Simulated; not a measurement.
# GaAs (F-43m): G0W0 under other settings

Aim: change settings of a G0W0 run on GaAs (F-43m) and see what moves.

Main program and level: unnamed code; G0W0 on PBE, plane waves, PAW; PAW set soft_1.

## 1. Set-up

The structure is cubic, space group F-43m (No. 216). Conventional cell: a = 5.654 Å, b = 5.654 Å, c = 5.654 Å, α = 90.00°, β = 90.00°, γ = 90.00°. Nearest to Ga lie 4 As at 2.45 Å. As has 4 Ga at 2.45 Å nearest. Farther neighbours are not listed.

The cell and positions come from the Crystallography Open Database and are kept as given unless a step says otherwise.

## 2. The base run: 4×4×4 mesh, 102 empty bands, screening to 100 eV, PAW set soft_1 files

G0W0 replaces the xc potential by the self-energy, built once from these orbitals. Only a window of levels is corrected, while the sums run over the empty bands that the input names. This step takes PAW set soft_1 files.

input.yaml

```yaml
crystal:
  lattice:
    - [0.0, 2.82685, 2.82685]
    - [2.82685, 0.0, 2.82685]
    - [2.82685, 2.82685, 0.0]
  atoms:
    - { symbol: Ga, position: [0.0, 0.0, 0.0] }
    - { symbol: As, position: [0.25, 0.25, 0.25] }
kpoints:
  mp_grid: { grid: [4, 4, 4] }
hamiltonian:
  xc: pbe
  pseudopotentials: { kind: paw, paw: { folder: soft_1 } }
scf:
  occupations: { method: fixed }
gw:
  n_empty_bands: 102
  ecut_chi: 100
  qp_bands: [v2, c2]
  qp_kpoints: band_edges
  screening: { model: contour_deformation }
```

On the command line:

```sh
$ dft run input.yaml --threads 3 --pin off --max-ram 92160MiB --backend cuda --events-out ev --progress --plain --runs-dir out --devices 1 --max-vram 13GiB
```

Numbers of over 12 decimals in the logs are rounded to 6 here.

Log:

```text
GPUs: using 1 of 1 available (devices: 1).
Engine: dft, x86_64-unknown-linux-gnu
Pseudopotentials: kind: paw
Pseudopotential: Ga, paw, valence charge 13, recommended cutoff 420 eV (normal), soft_1/Ga.paw
Pseudopotential: As, paw, valence charge 15, recommended cutoff 420 eV (normal), soft_1/As.paw
Functional definition: PBE
  parameter kappa = 0.804
  parameter beta = 0.066725
  exchange = pbe_x(kappa = kappa, mu = beta*pi^2/3)
  correlation = pbe_c(beta = beta)
device memory: the entry about to start is reckoned to put 0.8 GiB on a device that reports 43.4 GiB free (of which the cap on the GPU budget leaves the run 13.0 GiB)
GPU FFT provider: cuFFT
GPU libraries: cuBLAS 13.8.2, cuFFT 12.4.0, cuSOLVER 12.3.4
Crystal: 2 atoms, lattice volume = 45.179 Å³
Basis set: ecut = 420 eV, 893 PW (Γ)
Bands: 18, of which v1, the nominal top of the filled ones, is band 14 counted from 1 (13 counted from 0)
Symmetry: 24 space group operations
Space group: F-43m (ITA 216), of the structure as read, at distance tolerance 3.6e-5 Å
k-points: 8 of 64 (time reversal used)
Non-local potential: Ga, projectors of the file, l = 0: 2, l = 1: 2, l = 2: 3, l = 3: 1
Non-local potential: As, projectors of the file, l = 0: 2, l = 1: 2, l = 2: 3, l = 3: 1
PAW form: soft (Blöchl's): semilocal exchange-correlation on the pseudo side does not see the compensation charge
PAW one-centre angular grid: Ga, 590 points (default); XC on 64 Gauss nodes
PAW one-centre angular grid: As, 590 points (default); XC on 64 Gauss nodes
Initial density: superposition of atomic densities (chi_scale 0.1, normalization cell, long waves kept (reshape's long-wave potential 0.00 eV rms))
Initial wavefunctions: pseudopotential atomic-orbital guess
GPU buffer pool allocated for 19683 grid points (all kernels)
GPU transforms: local potential and band sums: pruned to the plane-wave sphere, on 25×27×27
Functional: x = pbe(κ = 0.804, μ = 0.219515), c = pbe(β = 0.066725)
SCF iter   1: F=—  HF=-8639.764876 eV  |F-HF|=—  |Δ(HF+E_count)|=         —  Δρ=4.60e-2  dr2=5.43e-1  ethr=3.10e-3  ⟨swp⟩=4.5  Hψ=622  notcnv=0  defer=10
preconditioner: auto → none  [insulator: Δε(μ)=0.521 eV  Ē_g=15.649 eV  n_scr=14 (ndim 8)  ℏωp=23.4 eV  f_vac=0.001  ε∞_Penn≈3.2]
SCF iter   2: F=—  HF=-8639.685823 eV  |F-HF|=—  |Δ(HF+E_count)|=   7.91e-2  Δρ=1.98e-2  dr2=9.93e-2  ethr=1.94e-3  ⟨swp⟩=2.0  Hψ=229  notcnv=0  defer=11
SCF iter   3: F=—  HF=-8639.679029 eV  |F-HF|=—  |Δ(HF+E_count)|=   6.79e-3  Δρ=5.60e-3  dr2=7.02e-3  ethr=3.55e-4  ⟨swp⟩=2.2  Hψ=243  notcnv=0  defer=10
SCF iter   4: F=—  HF=-8639.672949 eV  |F-HF|=—  |Δ(HF+E_count)|=   6.08e-3  Δρ=9.07e-4  dr2=1.52e-4  ethr=2.51e-5  ⟨swp⟩=2.5  Hψ=244  notcnv=0  defer=12
[...]
E_nonlocal   = -485.743421
  E_hartree    = 2134.173457
  E_xc         = -133.939773
  E_vxc        = -130.045653  (∫ρ·V_xc dr)
  E_paw        = -4005.725649  (= ΣΔE_a)
  E_vpaw       = -520.686171  (= ΣTr[D̂ρ^β])
  E_aug_tail   = -0.000239  (compensation charges beyond the density's cutoff)
  E_ewald      = -2698.727786
  E_smearing   = -0.000000  (= −TS)
  E_closure    = 0.000000  (closes the sum)
  Σ components = -8639.673071   (vs F -8639.673071, Δ=0.00e0)
--- Band table (eV; the first three rows and the last of 8) ---
  k-point 0: bands = [... 10 lower, -4.7569, 7.9723, 7.9723, 7.9723, 8.4793, 11.6785, 11.6785, 11.6785]
  k-point 1: bands = [... 10 lower, -4.0637, 3.8250, 7.2901, 7.2901, 9.4073, 12.5477, 12.5477, 13.9238]
  k-point 2: bands = [... 10 lower, -2.9882, 1.3203, 6.8251, 6.8251, 8.9575, 12.5878, 12.5878, 15.7167]
  k-point 7: bands = [... 10 lower, -2.1869, 1.3227, 4.4292, 4.6184, 12.5822, 12.6837, 13.3590, 14.0055]
--- G₀W₀: contour deformation, 7 samples at zero and on the imaginary axis and 2 off it, 64 q-points, 102 empty bands' worth ---
  eigenvalues of the whole cell's RPA ε∞ on this k-mesh (on a slab, of 1 + 4πα/V) = 140.2314, 140.2314, 140.2314; static W/v taken at q = 0 is 0.007131
  bands read: the sum over 116 bands ends inside a degenerate multiplet in 3 slots, whose members it reads at an even weight; the widest, k=0: bands 115 to 117 (counted from 1) at 2/3 each
  gw.qp_kpoints: band_edges: 5 of 8 stored k-points solved, in 1 pass; an edge of the gap read off the rows below is read off those points alone
    valence top: of the k-points left out ik 5 came nearest to being solved in a further pass, in band 14 (counted from 1, as in the quasiparticle table): it holds the edge there only if its correction is more favourable than any solved in that band by at least 1.226 eV; those differ by 0.096 eV
    conduction bottom: of the k-points left out ik 4 came nearest to being solved in a further pass, in band 15 (counted from 1, as in the quasiparticle table): it holds the edge there only if its correction is more favourable than any solved in that band by at least 1.118 eV; those differ by 0.561 eV
    ik  band        ε_KS         Σx   Σc(E_QP)       V_xc       Z   E_QP_lin       E_QP  E_QP is
     0    13      7.9723   -17.1616     1.4337   -15.3223  0.7576     7.5597     7.5666  root
     0    14      7.9723   -17.1616     1.4337   -15.3223  0.7576     7.5597     7.5666  root
     0    15      8.4793   -11.6241    -4.0129   -16.0509  0.7665     8.9004     8.8932  root
     0    16     11.6785    -7.7325    -4.3647   -12.1841  0.7528    11.7657    11.7654  root
     1    13      7.2901   -16.6131     1.5741   -14.6082  0.7533     6.8507     6.8592  root
     1    14      7.2901   -16.6131     1.5741   -14.6082  0.7533     6.8507     6.8592  root
     1    15      9.4073    -9.5859    -4.0152   -13.8137  0.7654     9.6215     9.6199  root
     1    16     12.5477    -7.8020    -4.5841   -12.4777  0.7507    12.6396    12.6393  root
[...]
6    13      5.2848   -15.7949     2.2809   -13.0122  0.7279     4.7647     4.7829  root
     6    14      5.2848   -15.7949     2.2809   -13.0122  0.7279     4.7647     4.7829  root
     6    15      9.4175    -6.7456    -3.8463   -10.4445  0.7756     9.2707     9.2701  root
     6    16      9.6179    -8.0198    -3.8772   -11.8818  0.7696     9.6027     9.6027  root
[key lines of the parts left out:]
SCF converged after 7 iterations
Free energy (F): -8639.673071 eV
Fermi energy:    7.972274 eV
```

Elapsed: 12 s, on 1 × NVIDIA H100 80GB HBM3 (shared by 6 runs) with 3 threads of AMD EPYC 7R13 (Zen 3), shared host; peak memory 1.1 GiB; 9.3 s of CPU time.

This step gave:

```yaml
bands_summed: 116
rpa_eps_infinity_on_this_mesh_eigenvalues: 140.2, 140.2, 140.2
plane_waves_in_the_screening_matrix: 113
q_points_in_the_mesh: 64
g0w0_gap_on_the_mesh: 1.327 eV
k_of_the_valence_top: 0, 0, 0
k_of_the_conduction_bottom: 0, 0, 0
starting_gap_on_the_mesh: 0.5070 eV
z_at_the_valence_top: 0.7576
z_at_the_conduction_bottom: 0.7665
least_direct_g0w0_gap_on_the_computed_points: 1.327 eV
```

The gap on the mesh goes from 0.51 eV to 1.33 eV, a correction of +0.82 eV. Between the two edge states, bare exchange in place of the xc potential would open the gap by 6.27 eV, and correlation takes back 5.45 eV.

## 3. Variant: other PAW set

This step: G0W0 on PBE, plane waves, PAW.

input.yaml: that of step 2 with these lines changed.

```diff
@@ -12,3 +12,3 @@
   xc: pbe
-  pseudopotentials: { kind: paw, paw: { folder: soft_1 } }
+  pseudopotentials: { kind: paw, source: jth }
 scf:
```

Log:

```text
Warning: <dir> the checks of this Ga dataset prove no rule for summing its radial tables, as where they were carried onto another mesh than they were made on, and Gregory's rule is taken, under which a leading mesh point left out moves its sums only by what lay on the interval it spanned. That does not make them correct, and they differ from Quantum ESPRESSO's on this file; a re-export a fraction of a mesh step off can move them. hamiltonian.pseudopotentials.radial_quadrature: simpson_from_first_knot sums it by `pw.x`'s rule; on a PAW file no value gives `pw.x`'s numbers. What more to know: hamiltonian.pseudopotentials.radial_quadrature, in the input reference
[...]
0    13      8.6516   -17.1690     1.4532   -15.3288  0.7566     8.2587     8.2646  root
     0    14      8.6516   -17.1690     1.4532   -15.3288  0.7566     8.2587     8.2646  root
     0    15      9.1496   -11.5935    -3.9197   -16.0195  0.7653     9.6676     9.6560  root
     0    16     12.3553    -7.7374    -4.3473   -12.1911  0.7521    12.4620    12.4617  root
     1    13      7.9696   -16.6158     1.5925   -14.6110  0.7523     7.5500     7.5572  root
     1    14      7.9696   -16.6158     1.5925   -14.6110  0.7523     7.5500     7.5572  root
     1    15     10.0813    -9.5789    -3.9570   -13.8076  0.7643    10.3557    10.3530  root
     1    16     13.2238    -7.8027    -4.5673   -12.4792  0.7506    13.3333    13.3330  root
[...]
6    13      5.9637   -15.7830     2.2945   -13.0017  0.7271     5.4623     5.4768  root
     6    14      5.9637   -15.7830     2.2945   -13.0017  0.7271     5.4623     5.4768  root
     6    15     10.0946    -6.7542    -3.8327   -10.4573  0.7744     9.9655     9.9650  root
     6    16     10.2946    -8.0418    -3.8496   -11.9073  0.7685    10.3105    10.3105  root
[key lines of the parts left out:]
SCF converged after 7 iterations
Free energy (F): -8635.979989 eV
Fermi energy:    8.651613 eV
```

Wall time 22 s (1 × NVIDIA H100 80GB HBM3 (shared by 6 runs) with 3 threads); peak memory 1.6 GiB.

The G0W0 gap on the mesh is 1.391 eV.

Against the base:

| setting | base | variant |
| --- | --- | --- |
| files | PAW set soft_1 | JTH PAW |

| quantity | variant | base |
| --- | --- | --- |
| starting gap on the mesh | 0.498 | 0.507 |
| G0W0 gap on the mesh | 1.391 | 1.327 |
| least direct G0W0 gap on the computed points | 1.391 | 1.327 |
| Z at the valence top | 0.757 | 0.758 |
| Z at the conduction bottom | 0.765 | 0.766 |

## 4. Variant: static remainder

This step: G0W0 on PBE, plane waves, norm-conserving pseudopotentials.

input.yaml, the sections that differ from step 3:

```yaml
hamiltonian:
  xc: pbe
  pseudopotentials: { kind: nc }
gw:
  n_empty_bands: 47
  ecut_chi: 100
  qp_bands: [v2, c2]
  qp_kpoints: band_edges
  screening: { model: contour_deformation }
  static_remainder: true
# crystal, kpoints, scf: as in step 3
```

Log:

```text
Warning: gw takes pair_densities: pseudo, which can misplace gaps by tens of per cent, since gw.static_remainder lacks the terms of the atoms
GPUs: using 1 of 1 available (devices: 1).
[...]
GPU FFT provider: cuFFT
GPU libraries: cuBLAS 13.8.2, cuFFT 12.4.0, cuSOLVER 12.3.4
Crystal: 2 atoms, lattice volume = 45.179 Å³
Basis set: ecut = 1142.878222 eV, 3839 PW (Γ)
Bands: 18, of which v1, the nominal top of the filled ones, is band 14 counted from 1 (13 counted from 0)
[... 1 set-up line as in the run before ...]
[...]
k-points: 8 of 64 (time reversal used)
[...]
GPU buffer pool allocated for 91125 grid points (all kernels)
[...]
SCF iter   1: F=—  HF=-4967.742147 eV  |F-HF|=—  |Δ(HF+E_count)|=         —  Δρ=3.64e-2  dr2=4.54e-1  ethr=3.10e-3  ⟨swp⟩=5.0  Hψ=630  notcnv=0  defer=10
[...]
0    13      8.8475   -15.8647     1.7081   -13.3457  0.7589     7.9967     8.0366  root
     0    14      8.8475   -15.8647     1.7081   -13.3457  0.7589     7.9967     8.0366  root
     0    15      9.3501   -10.3103    -3.9341   -13.9139  0.7657     9.0222     9.0197  root
     0    16     12.5565    -6.8700    -4.1857   -10.8461  0.7539    12.3481    12.3468  root
     1    13      8.1658   -15.5761     1.8946   -12.8454  0.7542     7.2847     7.3296  root
     1    14      8.1658   -15.5761     1.8946   -12.8454  0.7542     7.2847     7.3296  root
     1    15     10.2814    -8.4964    -3.9233   -12.1328  0.7654     9.9966     9.9944  root
     1    16     13.4253    -6.7721    -4.4487   -11.0369  0.7514    13.2425    13.2415  root
[...]
6    13      6.1609   -15.2835     2.6858   -11.7220  0.7278     5.2263     5.2851  root
     6    14      6.1609   -15.2835     2.6858   -11.7220  0.7278     5.2263     5.2851  root
     6    15     10.2947    -5.6997    -3.8694    -9.3692  0.7766    10.0960    10.0948  root
     6    16     10.4937    -6.7286    -3.9426   -10.5175  0.7706    10.3407    10.3401  root
[key lines of the parts left out:]
SCF converged after 7 iterations
Free energy (F): -4967.661645 eV
Fermi energy:    8.847521 eV
```

Wall time 9.6 s (1 × NVIDIA H100 80GB HBM3 (shared by 6 runs) with 3 threads); peak memory 0.94 GiB.

Against the base:

| setting | base | variant |
| --- | --- | --- |
| files | PAW set soft_1 | norm-conserving |
| empty bands | 102 | 47 |
| static remainder | - | true |

| quantity | variant | base |
| --- | --- | --- |
| starting gap on the mesh | 0.503 | 0.507 |
| G0W0 gap on the mesh | 0.983 | 1.327 |
| least direct G0W0 gap on the computed points | 0.983 | 1.327 |
| Z at the valence top | 0.759 | 0.758 |
| Z at the conduction bottom | 0.766 | 0.766 |

## 5. Variant: wider window of levels

This step: G0W0 on PBE, plane waves, PAW; PAW set soft_1.

input.yaml, the sections that differ from step 4:

```yaml
hamiltonian:
  xc: pbe
  pseudopotentials: { kind: paw, paw: { folder: soft_1 } }
gw:
  n_empty_bands: 102
  ecut_chi: 100
  qp_bands: [v8, c4]
  qp_kpoints: [[0, 0, 0]]
  screening: { model: contour_deformation }
# crystal, kpoints, scf: as in step 4
```

Log:

```text
GPUs: using 1 of 1 available (devices: 1).
[...]
GPU FFT provider: cuFFT
GPU libraries: cuBLAS 13.8.2, cuFFT 12.4.0, cuSOLVER 12.3.4
Crystal: 2 atoms, lattice volume = 45.179 Å³
Basis set: ecut = 420 eV, 893 PW (Γ)
Bands: 18, of which v1, the nominal top of the filled ones, is band 14 counted from 1 (13 counted from 0)
[... 1 set-up line as in the run before ...]
[...]
k-points: 8 of 64 (time reversal used)
[...]
GPU buffer pool allocated for 19683 grid points (all kernels)
[...]
SCF iter   1: F=—  HF=-8639.764876 eV  |F-HF|=—  |Δ(HF+E_count)|=         —  Δρ=4.60e-2  dr2=5.43e-1  ethr=3.10e-3  ⟨swp⟩=4.5  Hψ=622  notcnv=0  defer=10
[...]
SCF iter   7: F=-8639.673071 eV  HF=-8639.673071 eV  |F-HF|=6.45e-8  |Δ(HF+E_count)|=   4.22e-7  Δρ=1.14e-5  dr2=4.49e-8  ethr=3.57e-10  ⟨swp⟩=4.0  Hψ=685  notcnv=0
SCF 1 converged in 7 iterations: F = -8639.673071 eV  dr2 = 4.49e-8
[...]
0     7     -6.8656   -56.5625    10.7125   -43.2071  0.6770    -9.6087    -9.5084  root ?
     0     8     -6.8656   -56.5625    10.7125   -43.2071  0.6770    -9.6087    -9.5084  root ?
     0     9     -6.7884   -56.9001    10.6942   -43.5446  0.6791    -9.5616    -9.4497  root ?
     0    10     -6.7884   -56.9001    10.6942   -43.5446  0.6791    -9.5616    -9.4497  root ?
     0    11     -4.7569   -20.9915     6.6695   -13.9998  0.6202    -5.0839    -5.0790  root
     0    12      7.9723   -17.1616     1.4337   -15.3223  0.7576     7.5597     7.5666  root
     0    13      7.9723   -17.1616     1.4337   -15.3223  0.7576     7.5597     7.5666  root
     0    14      7.9723   -17.1616     1.4337   -15.3223  0.7576     7.5597     7.5666  root
     0    15      8.4793   -11.6241    -4.0129   -16.0509  0.7665     8.9004     8.8932  root
     0    16     11.6785    -7.7325    -4.3647   -12.1841  0.7528    11.7657    11.7654  root
     0    17     11.6785    -7.7325    -4.3647   -12.1841  0.7528    11.7657    11.7654  root
     0    18     11.6785    -7.7325    -4.3647   -12.1841  0.7528    11.7657    11.7654  root
[key lines of the parts left out:]
SCF converged after 7 iterations
Free energy (F): -8639.673071 eV
Fermi energy:    7.972274 eV
```

Elapsed: 7.3 s, on 1 × NVIDIA H100 80GB HBM3 (shared by 6 runs) with 3 threads; peak memory 1 GiB.

Absolute levels on the run's own zero. QP, by row:

| k index | band | KS (eV) | Sigma_x (eV) | Sigma_c (eV) | Vxc (eV) | Z | QP linearised (eV) | QP (eV) | source | doubts |
| --- | --- | --- | --- | --- | --- | --- | --- | --- | --- | --- |
| 0 | 7 | -6.866 | -56.56 | 10.71 | -43.21 | 0.677 | -9.609 | -9.508 | root | energies_apart |
| 0 | 8 | -6.866 | -56.56 | 10.71 | -43.21 | 0.677 | -9.609 | -9.508 | root | energies_apart |
| 0 | 9 | -6.788 | -56.9 | 10.69 | -43.54 | 0.6791 | -9.562 | -9.45 | root | energies_apart |
| 0 | 10 | -6.788 | -56.9 | 10.69 | -43.54 | 0.6791 | -9.562 | -9.45 | root | energies_apart |
| 0 | 11 | -4.757 | -20.99 | 6.67 | -14 | 0.6202 | -5.084 | -5.079 | root |  |
| 0 | 12 | 7.972 | -17.16 | 1.434 | -15.32 | 0.7576 | 7.56 | 7.567 | root |  |
| 0 | 13 | 7.972 | -17.16 | 1.434 | -15.32 | 0.7576 | 7.56 | 7.567 | root |  |
| 0 | 14 | 7.972 | -17.16 | 1.434 | -15.32 | 0.7576 | 7.56 | 7.567 | root |  |
| 0 | 15 | 8.479 | -11.62 | -4.013 | -16.05 | 0.7665 | 8.9 | 8.893 | root |  |
| 0 | 16 | 11.68 | -7.732 | -4.365 | -12.18 | 0.7528 | 11.77 | 11.77 | root |  |
| 0 | 17 | 11.68 | -7.732 | -4.365 | -12.18 | 0.7528 | 11.77 | 11.77 | root |  |
| 0 | 18 | 11.68 | -7.732 | -4.365 | -12.18 | 0.7528 | 11.77 | 11.77 | root |  |

Against the base:

| setting | base | variant |
| --- | --- | --- |
| levels asked | v2 to c2 | v8 to c4 |
| points asked | band edges | [[0, 0, 0]] |

## 6. What came out

```yaml
base: 1.33 eV, 12 s
other_paw_set: 1.39 eV, 22 s
static_remainder: 0.98 eV, 9.6 s
wider_window_of_levels: direct gap at the listed points 1.33 eV, 7.3 s
```

**Reading.** Other PAW set: the gap moves by +0.06 eV (the plane-wave cutoff goes from 420 to 3600 eV). Static remainder: the gap moves by −0.34 eV (the plane-wave cutoff goes from 420 to 1142.88 eV); such settings are too crude to quote. The variant differs from the base in files, empty bands and static remainder together, so the change can't be laid to one of them. This option needs pseudo pair densities, which the log warns can misplace gaps. Wider window of levels: only the listed points were computed; the least direct gap there is 1.33 eV, with levels asked and points asked changed against the base. All runs here use a coarse mesh and modest cutoffs; they test settings and are not final values. The 4×4×4 mesh is coarse for this cell (its supercell is 16 Å along the shortest edge). The RPA ε∞ on it, from the PBE start, is 140.23; such meshes misread the long-range screening, most where the gap is narrow. On this mesh the RPA ε∞ passes 90, more than nearly any semiconductor shows; a coarse mesh does this where one point with a narrow direct gap carries much weight. The screening is then too strong, and the G0W0 gap should not be taken as the material's. The many-body steps are scalar-relativistic: spin-orbit coupling is not in them.

[Paths, hosts, dates, memory and timing lines, banners, echoed tables and standing remarks are left out of the program output.]

[Logs are printed without paths, hosts, clocks, repeated set-up lines and the standing remarks that a program may print on its own settings, such as how far it seeks lower states.]

[Runs of the session that timed out or met a known fault of the program may be left out.]

[Cells called generated may have been cut or substituted from an entry of the Crystallography Open Database or the Materials Project.]

[Hosts, paths, dates, database ids (printed as entryN), source tags and the programs' standing remarks are cut or masked in the printed files.]
